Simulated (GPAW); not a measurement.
Two runs on KF (Carobbiite).

```xyz
2
Lattice="0.0000 2.6719 2.6719 2.6719 0.0000 2.6719 2.6719 2.6719 0.0000" Properties=species:S:1:pos:R:3 pbc="T T T"
K     0.0000    0.0000    0.0000
F     2.6719    2.6719    2.6719
```

The cell and positions come from the Crystallography Open Database and are kept as given unless a step says otherwise.

The first (GPAW, one-shot HSE06 on PBE, PAW, 6×6×6 mesh, static) moved the gap on the mesh from 6.18 eV to 8.32 eV.

Q: What gap does the second give (GPAW, one-shot Hartree-Fock on PBE, PAW, 6×6×6 mesh, static)?

17.79 eV, that is +9.46 eV from the first. Without screening, exchange opens the gap far too much.

Wall times in the study that this comes from, which may hold more runs than are used here (GPAW, KF, 2 atoms, cutoff 600 eV), all on 4 MPI ranks of Intel Xeon Platinum 8375C at 2.90GHz (Ice Lake), shared host:

| run | level | k-mesh | wall time |
| --- | --- | --- | --- |
| SCF | PBE | 8×8×8 | 8.7 s |
| hybrid levels | HSE06 on PBE | 6×6×6 | 6.2 s |
| hybrid levels | Hartree-Fock on PBE | 6×6×6 | 6.7 s |

Each time is that of one step. Some steps read the files of earlier runs, which need not all be listed here.

[Paths, hosts, dates, memory and timing lines, banners, echoed tables and standing remarks are left out of the program output.]

[Logs are printed without paths, hosts, clocks, repeated set-up lines and the standing remarks that a program may print on its own settings, such as how far it seeks lower states.]

[Runs of the session that timed out or met a known fault of the program may be left out.]

[Hosts, paths, dates, database ids (printed as entryN), source tags and the programs' standing remarks are cut or masked in the printed files.]
